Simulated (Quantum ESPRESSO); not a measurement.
# KClO2: valence-band photoemission, part 15 of 16

Wanted: projected DOS of KClO2, weighted into photoemission and X-ray emission spectra, at several levels of theory.

Quantum ESPRESSO 7.5; DFT, PBEsol, plane waves, ultrasoft GBRV pseudopotentials, scalar-relativistic (the session's first sound run).

So far. Step 13 (Other settings: self-consistent run: diagonalization = …): Against step 2 (now other solver), the free energy stays within 0.05 meV an atom, the gap on the k-mesh stays at 2.19 eV and the pressure goes from 0.117 GPa to 0.133 GPa. The two runs end at the same energy.

**15. Other settings: levels for the DOS: ecutrho = 320.0**

Level of this step: DFT, PBEsol, plane waves, ultrasoft GBRV pseudopotentials, scalar-relativistic; changed: ecutrho = 320.0 (Quantum ESPRESSO).

The levels for the density of states are solved on the fixed potential, without another SCF cycle.

nscf.in reads:

```
&control
  calculation = 'nscf'
  prefix = 'pes'
  outdir = './tmp'
  pseudo_dir = './pp'
  verbosity = 'high'
/
&system
  ibrav = 0
  nat = 8
  ntyp = 3
  ecutwfc = 40.0
  ecutrho = 320.0
  occupations = 'smearing'
  nbnd = 48
  smearing = 'fd'
  degauss = 0.00147
/
&electrons
  conv_thr = 4.8e-08
  mixing_beta = 0.5
  electron_maxstep = 120
  diago_full_acc = .true.
/
ATOMIC_SPECIES
K 39.0983 k_pbesol_v1.4.uspp.F.UPF
Cl 35.4500 cl_pbesol_v1.4.uspp.F.UPF
O 15.9990 o_pbesol_v1.2.uspp.F.UPF
CELL_PARAMETERS angstrom
 3.072300000 -3.189900000 0.000000000
 3.072300000 3.189900000 0.000000000
 0.000000000 0.000000000 7.375500000
ATOMIC_POSITIONS crystal
K 0.000000000 0.000000000 0.500000000
K 0.000000000 0.000000000 0.000000000
Cl 0.468610000 0.531390000 0.750000000
Cl 0.531390000 0.468610000 0.250000000
O 0.881600000 0.531000000 0.250000000
O 0.118400000 0.469000000 0.750000000
O 0.531000000 0.881600000 0.750000000
O 0.469000000 0.118400000 0.250000000
K_POINTS automatic
8 8 6 0 0 0
```

Command:

```bash
$ OMP_NUM_THREADS=1 mpirun -n 4 pw.x -nk 4 -in nscf.in > nscf.out
```

The program printed:

```text
[banner, memory and clock lines left out]
Program PWSCF v.7.5 starts

          URL

     Atomic positions and unit cell read from directory:
     ./tmp/pes.save/

     Message from routine setup:
     using ibrav=0 with symmetry is DISCOURAGED, use correct ibrav instead

     G-vector sticks info

     bravais-lattice index     =            0
     lattice parameter (alat)  =       8.3693  a.u.
     unit-cell volume          =     975.5707 (a.u.)^3
     number of atoms/cell      =            8
     number of atomic types    =            3
     number of electrons       =        56.00
     number of Kohn-Sham states=           48
     kinetic-energy cutoff     =      40.0000  Ry
     charge density cutoff     =     320.0000  Ry
     Exchange-correlation= SLA  PW   PSX  PSC
                           (   1   4  10   8   0   0   0)

     celldm(1)=   8.369266  celldm(2)=   0.000000  celldm(3)=   0.000000
     celldm(4)=   0.000000  celldm(5)=   0.000000  celldm(6)=   0.000000

     crystal axes: (cart. coord. in units of alat)
               a(1) = (   0.693705  -0.720259   0.000000 )
               a(2) = (   0.693705   0.720259   0.000000 )
               a(3) = (   0.000000   0.000000   1.665340 )

     reciprocal axes: (cart. coord. in units 2 pi/alat)
               b(1) = (  0.720767 -0.694195  0.000000 )
               b(2) = (  0.720767  0.694195 -0.000000 )
               b(3) = ( -0.000000  0.000000  0.600478 )

     PseudoPot. # 1 for K  read from file:
     ./pp/k_pbesol_v1.4.uspp.F.UPF
     Pseudo is Ultrasoft + core correction, Zval =  9.0
     Generated by new atomic code, or converted to UPF format
     Using radial grid of  841 points,  6 beta functions with:
                l(1) =   0
                l(2) =   0
                l(3) =   1
                l(4) =   1
                l(5) =   2
                l(6) =   2
     Q(r) pseudized with  6 coefficients,  rinner =    1.500   1.500   1.500
                                                       1.500   1.500

     PseudoPot. # 2 for Cl read from file:
     ./pp/cl_pbesol_v1.4.uspp.F.UPF
     Pseudo is Ultrasoft + core correction, Zval =  7.0
     Generated by new atomic code, or converted to UPF format
     Using radial grid of  909 points,  6 beta functions with:
                l(1) =   0
                l(2) =   0
                l(3) =   1
                l(4) =   1
                l(5) =   2
                l(6) =   2
     Q(r) pseudized with  8 coefficients,  rinner =    1.300   1.300   1.300
                                                       1.300   1.300

     PseudoPot. # 3 for O  read from file:
     ./pp/o_pbesol_v1.2.uspp.F.UPF
     Pseudo is Ultrasoft + core correction, Zval =  6.0
     Generated by new atomic code, or converted to UPF format
     Using radial grid of  737 points,  5 beta functions with:
                l(1) =   0
                l(2) =   0
                l(3) =   1
                l(4) =   1
                l(5) =   2
     Q(r) pseudized with  8 coefficients,  rinner =    0.900   0.900   0.900
                                                       0.900   0.900

     atomic species   valence    mass     pseudopotential
     K                 9.00    39.09830     K ( 1.00)
     Cl                7.00    35.45000     Cl( 1.00)
     O                 6.00    15.99900     O ( 1.00)

      8 Sym. Ops., with inversion, found ( 4 have fractional translation)

                                    s                        frac. trans.

      isym =  1     identity

 cryst.   s( 1) = (     1          0          0      )
                  (     0          1          0      )
                  (     0          0          1      )

 cart.    s( 1) = (  1.0000000 -0.0000000  0.0000000 )
                  (  0.0000000  1.0000000  0.0000000 )
                  (  0.0000000  0.0000000  1.0000000 )

      isym =  2     180 deg rotation - cart. axis [0,0,1]

 cryst.   s( 2) = (    -1          0          0      )    f =(  0.0000000 )
                  (     0         -1          0      )       (  0.0000000 )
                  (     0          0          1      )       ( -0.5000000 )

 cart.    s( 2) = ( -1.0000000  0.0000000  0.0000000 )    f =(  0.0000000 )
                  ( -0.0000000 -1.0000000  0.0000000 )       (  0.0000000 )
                  (  0.0000000  0.0000000  1.0000000 )       ( -0.8326701 )

      isym =  3     180 deg rotation - cart. axis [0,1,0]

 cryst.   s( 3) = (     0         -1          0      )    f =(  0.0000000 )
                  (    -1          0          0      )       (  0.0000000 )
                  (     0          0         -1      )       ( -0.5000000 )

 cart.    s( 3) = ( -1.0000000 -0.0000000  0.0000000 )    f =(  0.0000000 )
                  ( -0.0000000  1.0000000  0.0000000 )       (  0.0000000 )
                  (  0.0000000  0.0000000 -1.0000000 )       ( -0.8326701 )

      isym =  4     180 deg rotation - cart. axis [1,0,0]

 cryst.   s( 4) = (     0          1          0      )
                  (     1          0          0      )
                  (     0          0         -1      )

 cart.    s( 4) = (  1.0000000  0.0000000  0.0000000 )
                  (  0.0000000 -1.0000000  0.0000000 )
                  (  0.0000000  0.0000000 -1.0000000 )

      isym =  5     inversion

 cryst.   s( 5) = (    -1          0          0      )
                  (     0         -1          0      )
                  (     0          0         -1      )

 cart.    s( 5) = ( -1.0000000  0.0000000  0.0000000 )
                  ( -0.0000000 -1.0000000  0.0000000 )
                  (  0.0000000  0.0000000 -1.0000000 )

      isym =  6     inv. 180 deg rotation - cart. axis [0,0,1]

 cryst.   s( 6) = (     1          0          0      )    f =(  0.0000000 )
                  (     0          1          0      )       (  0.0000000 )
                  (     0          0         -1      )       ( -0.5000000 )

 cart.    s( 6) = (  1.0000000 -0.0000000  0.0000000 )    f =(  0.0000000 )
                  (  0.0000000  1.0000000  0.0000000 )       (  0.0000000 )
                  (  0.0000000  0.0000000 -1.0000000 )       ( -0.8326701 )

      isym =  7     inv. 180 deg rotation - cart. axis [0,1,0]

 cryst.   s( 7) = (     0          1          0      )    f =(  0.0000000 )
                  (     1          0          0      )       (  0.0000000 )
                  (     0          0          1      )       ( -0.5000000 )

 cart.    s( 7) = (  1.0000000  0.0000000  0.0000000 )    f =(  0.0000000 )
                  (  0.0000000 -1.0000000  0.0000000 )       (  0.0000000 )
                  (  0.0000000  0.0000000  1.0000000 )       ( -0.8326701 )

[...]
occupation numbers
[...]
k = 0.0901 0.0868-0.3002 (  4178 PWs)   bands (ev):

[...]
occupation numbers
[...]
k = 0.1802 0.1735 0.0000 (  4184 PWs)   bands (ev):

[...]
occupation numbers
[...]
k = 0.1802 0.1735 0.1001 (  4175 PWs)   bands (ev):

[...]
occupation numbers
[...]
k = 0.1802 0.1735 0.2002 (  4173 PWs)   bands (ev):

[...]
occupation numbers
[...]
k = 0.1802 0.1735-0.3002 (  4180 PWs)   bands (ev):

[...]
occupation numbers
[...]
k = 0.2703 0.2603 0.0000 (  4157 PWs)   bands (ev):

[...]
occupation numbers
[...]
k = 0.2703 0.2603 0.1001 (  4161 PWs)   bands (ev):

[...]
occupation numbers
[...]
k = 0.2703 0.2603 0.2002 (  4180 PWs)   bands (ev):

[...]
occupation numbers
[...]
k = 0.2703 0.2603-0.3002 (  4172 PWs)   bands (ev):

[...]
occupation numbers
[...]
k =-0.3604-0.3471 0.0000 (  4166 PWs)   bands (ev):

[...]
k =-0.3604-0.3471 0.1001 (  4166 PWs)   bands (ev):

[...]
k =-0.3604-0.3471 0.2002 (  4172 PWs)   bands (ev):

[...]
k =-0.3604-0.3471-0.3002 (  4172 PWs)   bands (ev):

[...]
k = 0.1802 0.0000 0.0000 (  4157 PWs)   bands (ev):

[...]
k = 0.1802 0.0000 0.1001 (  4182 PWs)   bands (ev):

[...]
k = 0.1802 0.0000 0.2002 (  4171 PWs)   bands (ev):

[...]
k = 0.1802 0.0000-0.3002 (  4164 PWs)   bands (ev):

[...]
k = 0.2703 0.0868 0.0000 (  4167 PWs)   bands (ev):

[...]
k = 0.2703 0.0868-0.3002 (  4166 PWs)   bands (ev):

[...]
k = 0.3604 0.1735-0.3002 (  4168 PWs)   bands (ev):

[...]
k =-0.2703-0.4339 0.0000 (  4152 PWs)   bands (ev):

[...]
k =-0.2703-0.4339 0.1001 (  4164 PWs)   bands (ev):

[...]
k =-0.2703-0.4339 0.2002 (  4169 PWs)   bands (ev):

[...]
k =-0.2703-0.4339-0.3002 (  4170 PWs)   bands (ev):

[...]
k =-0.1802-0.3471 0.0000 (  4163 PWs)   bands (ev):

[...]
k =-0.1802-0.3471 0.1001 (  4167 PWs)   bands (ev):

[...]
k =-0.1802-0.3471 0.2002 (  4181 PWs)   bands (ev):

[...]
k =-0.1802-0.3471-0.3002 (  4168 PWs)   bands (ev):

[...]
k =-0.0901-0.2603 0.0000 (  4176 PWs)   bands (ev):

[...]
k =-0.0901-0.2603 0.1001 (  4181 PWs)   bands (ev):

[...]
k =-0.0901-0.2603 0.2002 (  4184 PWs)   bands (ev):

[...]
k =-0.0901-0.2603-0.3002 (  4178 PWs)   bands (ev):

[...]
k = 0.0000-0.1735 0.0000 (  4198 PWs)   bands (ev):

[...]
k = 0.0000-0.1735 0.1001 (  4182 PWs)   bands (ev):

[...]
k = 0.0000-0.1735 0.2002 (  4187 PWs)   bands (ev):

[...]
k = 0.0000-0.1735-0.3002 (  4194 PWs)   bands (ev):

[...]
k = 0.3604 0.0000 0.1001 (  4168 PWs)   bands (ev):

[...]
k = 0.3604 0.0000 0.2002 (  4179 PWs)   bands (ev):

[...]
k = 0.3604 0.0000-0.3002 (  4164 PWs)   bands (ev):

[...]
k = 0.4505 0.0868 0.0000 (  4162 PWs)   bands (ev):

[...]
k = 0.4505 0.0868 0.1001 (  4166 PWs)   bands (ev):

[...]
k = 0.4505 0.0868 0.2002 (  4159 PWs)   bands (ev):

[...]
k = 0.4505 0.0868-0.3002 (  4166 PWs)   bands (ev):

[...]
k =-0.1802-0.5206 0.0000 (  4152 PWs)   bands (ev):

[...]
k =-0.1802-0.5206 0.1001 (  4162 PWs)   bands (ev):

[...]
k =-0.1802-0.5206 0.2002 (  4166 PWs)   bands (ev):

[...]
k =-0.1802-0.5206-0.3002 (  4160 PWs)   bands (ev):

[...]
k =-0.0901-0.4339 0.0000 (  4150 PWs)   bands (ev):

[...]
k =-0.0901-0.4339 0.1001 (  4170 PWs)   bands (ev):

[...]
k =-0.0901-0.4339 0.2002 (  4166 PWs)   bands (ev):

[...]
k =-0.0901-0.4339-0.3002 (  4164 PWs)   bands (ev):

[...]
k = 0.0000-0.3471 0.0000 (  4164 PWs)   bands (ev):

[...]
k = 0.0000-0.3471 0.1001 (  4179 PWs)   bands (ev):

[...]
k = 0.0000-0.3471 0.2002 (  4183 PWs)   bands (ev):

[...]
k = 0.0000-0.3471-0.3002 (  4168 PWs)   bands (ev):

[...]
k = 0.5406 0.0000 0.0000 (  4146 PWs)   bands (ev):

[...]
k = 0.5406 0.0000 0.1001 (  4149 PWs)   bands (ev):

[...]
k = 0.5406 0.0000 0.2002 (  4162 PWs)   bands (ev):

[...]
k = 0.5406 0.0000-0.3002 (  4162 PWs)   bands (ev):

[...]
k =-0.0901-0.6074 0.0000 (  4138 PWs)   bands (ev):

[...]
k =-0.0901-0.6074 0.1001 (  4138 PWs)   bands (ev):

[...]
k =-0.0901-0.6074 0.2002 (  4160 PWs)   bands (ev):

[...]
k =-0.0901-0.6074-0.3002 (  4170 PWs)   bands (ev):

[...]
k =-0.0000-0.5206 0.0000 (  4134 PWs)   bands (ev):

[...]
occupation numbers
[...]
k =-0.0000-0.5206 0.1001 (  4144 PWs)   bands (ev):

[...]
occupation numbers
[...]
k =-0.0000-0.5206 0.2002 (  4155 PWs)   bands (ev):

[...]
occupation numbers
[...]
k =-0.0000-0.5206-0.3002 (  4168 PWs)   bands (ev):

[...]
occupation numbers
[...]
k =-0.7208 0.0000 0.0000 (  4148 PWs)   bands (ev):

[...]
occupation numbers
[...]
k =-0.7208 0.0000 0.1001 (  4148 PWs)   bands (ev):

[...]
occupation numbers
[...]
k =-0.7208 0.0000 0.2002 (  4156 PWs)   bands (ev):

[...]
occupation numbers
[...]
k =-0.7208 0.0000-0.3002 (  4148 PWs)   bands (ev):

[...]
10.7745  10.7745  12.6779  12.6779  13.0349  13.0349  13.3848  13.3848
    13.4152  13.4152  13.8305  13.8305  14.1379  14.1379  14.4393  14.4393

     occupation numbers
     1.0000   1.0000   1.0000   1.0000   1.0000   1.0000   1.0000   1.0000
     1.0000   1.0000   1.0000   1.0000   1.0000   1.0000   1.0000   1.0000
     1.0000   1.0000   1.0000   1.0000   1.0000   1.0000   1.0000   1.0000
     1.0000   1.0000   1.0000   1.0000   0.0000   0.0000   0.0000   0.0000
     0.0000   0.0000   0.0000   0.0000   0.0000   0.0000   0.0000   0.0000
     0.0000   0.0000   0.0000   0.0000   0.0000   0.0000   0.0000   0.0000

     the Fermi energy is     6.4114 ev
     (compare with:     6.3380 eV, computed in scf)

     XML data file, pseudopotentials, collected wavefunctions

                                        0.00s GPU  (    1631 calls)
```

Elapsed: 2.7 min, on 4 MPI ranks of Arm Neoverse V1, shared host; 11 min of CPU time.

This step gave:

```
Fermi energy : 6.411 eV
```

(Part 15 of 16 ends here.)

[Logs are printed without paths, hosts, clocks, repeated set-up lines and the standing remarks that a program may print on its own settings, such as how far it seeks lower states.]

[Hosts, paths, dates, database ids (printed as entryN), source tags and the programs' standing remarks are cut or masked in the printed files.]

[Maps of the electrostatic potential energy from the unnamed code leave out the sawtooth potential of an applied field or a dipole correction, so their vacuum need not be flat; work functions include it.]

[Peak lists hold at most the 14 tallest peaks of each spectrum; further lines can be left out.]
